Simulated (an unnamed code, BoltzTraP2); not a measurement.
# Band extrema and thermoelectric coefficients of RaF2, part 3 of 3

Aim: where do the bands of RaF2 have their extrema, how heavy are electrons and holes, and what Seebeck coefficient follows?

unnamed code; DFT PBEsol, scalar-relativistic, plane waves, PAW.

So far, gap (eV): step 7 (curvature at the band edges) 5.94.

The database entry behind the starting cell is an old determination (1936), so it need not match the best structure at ambient conditions.

## 9. BoltzTraP2

A public code on the same bands checks the own sums.

This step: DFT PBEsol, scalar-relativistic, plane waves, PAW; rigid bands, constant relaxation time (BoltzTraP2 26.3.1).

On the command line:

```
$ btp2 -vv -n 4 interpolate -m 5 -e -0.18 -E 0.18 boltztrap.boltztrap
$ btp2 -vv -n 4 integrate interpolation.bt2 200:401:100
```

Numbers of over 12 decimals in the logs are rounded to 6 here.

Log:

```text
[... loader messages cut ...]
INFO    │ successfully loaded a VASP calculation
INFO    │ Fermi energy: 0.280634
INFO    │ Number of independent second-order linear response tensors: 1
INFO    │ Nvalence (before BANDANA) = 34.0
INFO    │ BANDANA output
INFO    │ 11 0.113355 0.134948 True
INFO    │ 12 0.117029 0.156328 True
INFO    │ 13 0.117029 0.158688 True
INFO    │ 14 0.136788 0.165116 True
INFO    │ 15 0.159919 0.169324 True
INFO    │ 16 0.160338 0.171469 True
INFO    │ 17 0.389797 0.497817 True
INFO    │ Nvalence (after BANDANA chops off low and high lying bands) = 12.0
INFO    │ there are 145 irreducible k points in the input
INFO    │ 725 irreducible k points have been requested
INFO    │ 48 unique rotations
INFO    │ 34800 total k points in the sphere
INFO    │ 894 irreducible k points have been generated
INFO    │ the interpolation took 0.215 s
INFO    │ about to save the results to <dir>
INFO    │ saving the results took 0.0591 s
INFO    │ successfully loaded a BT2 calculation
INFO    │ Fermi energy: 0.280634
INFO    │ sucessfully loaded interpolation.bt2
INFO    │ rebuilding the bands took 0.402 s
INFO    │ computing the DOS took 0.338 s
INFO    │ smoothing the DOS took 0.00123 s
INFO    │ Temperatures: [200. 300. 400.]
INFO    │ Fermi level from DFT: 0.280634
INFO    │ Refined Fermi level: 0.280701
INFO    │ Intrinsic chemical potential for each T: [0.28070065 0.28070065 0.28070065]
INFO    │ Chemical potentials: [0.12525937 0.12557595 0.12589253 ... 0.48521199 0.48552857 0.48584515]
INFO    │ computing the FD moments took 0.491 s
INFO    │ trace output file: interpolation.trace
INFO    │ conductivity/seebeck output file: interpolation.condtens
INFO    │ Hall coefficient output file: interpolation.halltens
INFO    │ JSON output file: interpolation.btj
```

It took 6 s on 4 threads of Arm Neoverse V1, shared host; peak memory 0.49 GiB; 6.4 s of CPU time.

Resolved: 1.6 or more steps of the interpolation mesh to the thermal or Fermi wavevector, and some 400 points in the thermal shell; interpolated between the rows of .condtens and .halltens to the stated doping; x, y and z agree. Transport, by row:

| T (K) | doping (cm^-3, + holes) | mu - E_VBM (eV) | S x (uV/K) | sigma/tau x (1/(Ω m s)) | kappa_e/tau x (W/(m K s)) | R_H xyz, B along z (cm³/C) | resolved by the mesh |
| --- | --- | --- | --- | --- | --- | --- | --- |
| 200 | -1.00e21 | 6.731 | -20.6 | 5.57e19 | 2.48e14 | -0.00604 | no |
| 200 | -3.00e20 | 6.316 | -7.3 | 1.73e19 | 9.62e13 | -0.0222 | no |
| 200 | -1.00e20 | 6.125 | -35 | 6.12e18 | 3.27e13 | -0.0663 | no |
| 200 | -3.00e19 | 6.021 | -82.5 | 2.04e18 | 8.49e12 | -0.203 | no |
| 200 | -1.00e19 | 5.974 | -145.6 | 6.86e17 | 2.76e12 | -0.612 | no |
| 200 | -1.00e18 | 5.92 | -329.9 | 6.89e16 | 2.56e11 | -6.12 | no |
| 200 | 1.00e18 | 0.1256 | 835.4 | 7.00e15 | 2.30e10 | 5.47 | yes |
| 200 | 1.00e19 | 0.0859 | 637.2 | 7.00e16 | 2.31e11 | 0.547 | yes |
| 200 | 3.00e19 | 0.0669 | 542.7 | 2.10e17 | 6.92e11 | 0.182 | yes |
| 200 | 1.00e20 | 0.0458 | 439.4 | 6.99e17 | 2.30e12 | 0.0546 | yes |
| 200 | 3.00e20 | 0.0261 | 346.1 | 2.09e18 | 6.88e12 | 0.0181 | yes |
| 200 | 1.00e21 | 0.0026 | 246.9 | 6.84e18 | 2.26e13 | 0.00539 | yes |
| 300 | -1.00e21 | 6.73 | -18.9 | 5.42e19 | 3.85e14 | -0.00621 | yes |
| 300 | -3.00e20 | 6.315 | -25.6 | 1.81e19 | 1.39e14 | -0.0213 | no |
| 300 | -1.00e20 | 6.123 | -57.7 | 6.34e18 | 4.59e13 | -0.0638 | no |
| 300 | -3.00e19 | 6.017 | -114.8 | 2.00e18 | 1.24e13 | -0.207 | no |
| 300 | -1.00e19 | 5.964 | -191.3 | 6.77e17 | 3.92e12 | -0.618 | no |
| 300 | -1.00e18 | 5.893 | -380.5 | 6.82e16 | 3.74e11 | -6.15 | no |
| 300 | 1.00e18 | 0.2057 | 880.8 | 6.19e15 | 2.42e10 | 5.33 | yes |
| 300 | 1.00e19 | 0.1462 | 682.4 | 6.19e16 | 2.42e11 | 0.533 | yes |
| 300 | 3.00e19 | 0.1177 | 587.8 | 1.86e17 | 7.26e11 | 0.178 | yes |
| 300 | 1.00e20 | 0.0864 | 484.2 | 6.18e17 | 2.42e12 | 0.0533 | yes |
| 300 | 3.00e20 | 0.0574 | 390 | 1.85e18 | 7.23e12 | 0.0177 | yes |
| 300 | 1.00e21 | 0.0243 | 287.8 | 6.06e18 | 2.38e13 | 0.00527 | yes |
| 400 | -1.00e21 | 6.729 | -19.5 | 5.38e19 | 5.18e14 | -0.00625 | yes |
| 400 | -3.00e20 | 6.314 | -36.9 | 1.83e19 | 1.78e14 | -0.0209 | yes |
| 400 | -1.00e20 | 6.121 | -75.8 | 6.40e18 | 5.83e13 | -0.0631 | no |
| 400 | -3.00e19 | 6.01 | -142.8 | 1.98e18 | 1.61e13 | -0.208 | no |
| 400 | -1.00e19 | 5.951 | -224.7 | 6.70e17 | 5.09e12 | -0.62 | yes |
| 400 | -1.00e18 | 5.861 | -416.8 | 6.75e16 | 4.93e11 | -6.18 | yes |
| 400 | 1.00e18 | 0.2904 | 906 | 5.45e15 | 2.26e10 | 5.19 | yes |
| 400 | 1.00e19 | 0.211 | 707.8 | 5.45e16 | 2.28e11 | 0.519 | yes |
| 400 | 3.00e19 | 0.1731 | 613.1 | 1.64e17 | 6.86e11 | 0.173 | yes |
| 400 | 1.00e20 | 0.1314 | 509.4 | 5.44e17 | 2.29e12 | 0.0518 | yes |
| 400 | 3.00e20 | 0.0931 | 414.9 | 1.63e18 | 6.84e12 | 0.0172 | yes |
| 400 | 1.00e21 | 0.0499 | 311.7 | 5.35e18 | 2.26e13 | 0.00512 | yes |

Where its mesh resolves the carriers it lies within 6 µV/K of the own sums, in the mean over directions.

## 10. Results

```json
{
  "gap": "5.941 eV, indirect",
  "valence-band maximum": "Γ–K at 0.65",
  "conduction-band minimum": "Γ",
  "electron masses (mₑ)": "0.412, 0.412, 0.412",
  "hole masses (mₑ)": "2.44, 3.02, 7.57",
  "hole valleys": "12",
  "Seebeck coefficient at 300 K, n-type 1e19 cm⁻³ (x, y, z)": "-192, -192, -192 µV/K",
  "Seebeck coefficient at 300 K, p-type 1e19 cm⁻³ (x, y, z)": "683, 683, 683 µV/K"
}
```

In words: RaF2 has an indirect gap of 5.94 eV at this level, from Γ–K at 0.65 to Γ, with conductivity masses of 0.41 mₑ (from the curvature) for electrons and 3.4 mₑ for holes. The conduction valley is nearly isotropic. At 1e20 cm⁻³ and 300 K the power factor over τ is larger for holes, by a factor of 6.8; equal relaxation times are assumed, which favours heavy bands. BoltzTraP2 and the finer own interpolation differ by 0 µV/K in the median over 23 shared points, 6 at most. Between 1e17 and 1e18 cm⁻³ the Seebeck coefficient of holes falls by 198 µV/K, the (k/e) ln 10 = 198 µV/K a decade of a non-degenerate gas. At 300 K and 1e18 cm⁻³ the holes give a Lorenz number of 1.29e-8 V²/K², against 1.86e-8 for one parabolic band: bands that are flat along one direction or narrow against kT pull it down (1.49e-8 in two dimensions). Holes this heavy tend to trap themselves as small polarons, for which band transport fails. Holes in wide-gap halides tend to trap themselves and hop, and such crystals are hard to dope, so the p-type rows are formal. Semilocal functionals usually give gaps that are too small, and light masses that are too light along with them. Spin–orbit coupling is left out, which can shift and split bands of the heavier elements. Heavy hole masses rest on level differences of a few meV, which the changing plane-wave count disturbs at this cutoff; they can be off by a quarter.

[Launcher and loader lines and one remark on files are left out of these logs.]

[Logs are printed without paths, hosts, clocks, repeated set-up lines and the standing remarks that a program may print on its own settings, such as how far it seeks lower states.]

[Hosts, paths, dates, database ids (printed as entryN), source tags and the programs' standing remarks are cut or masked in the printed files.]
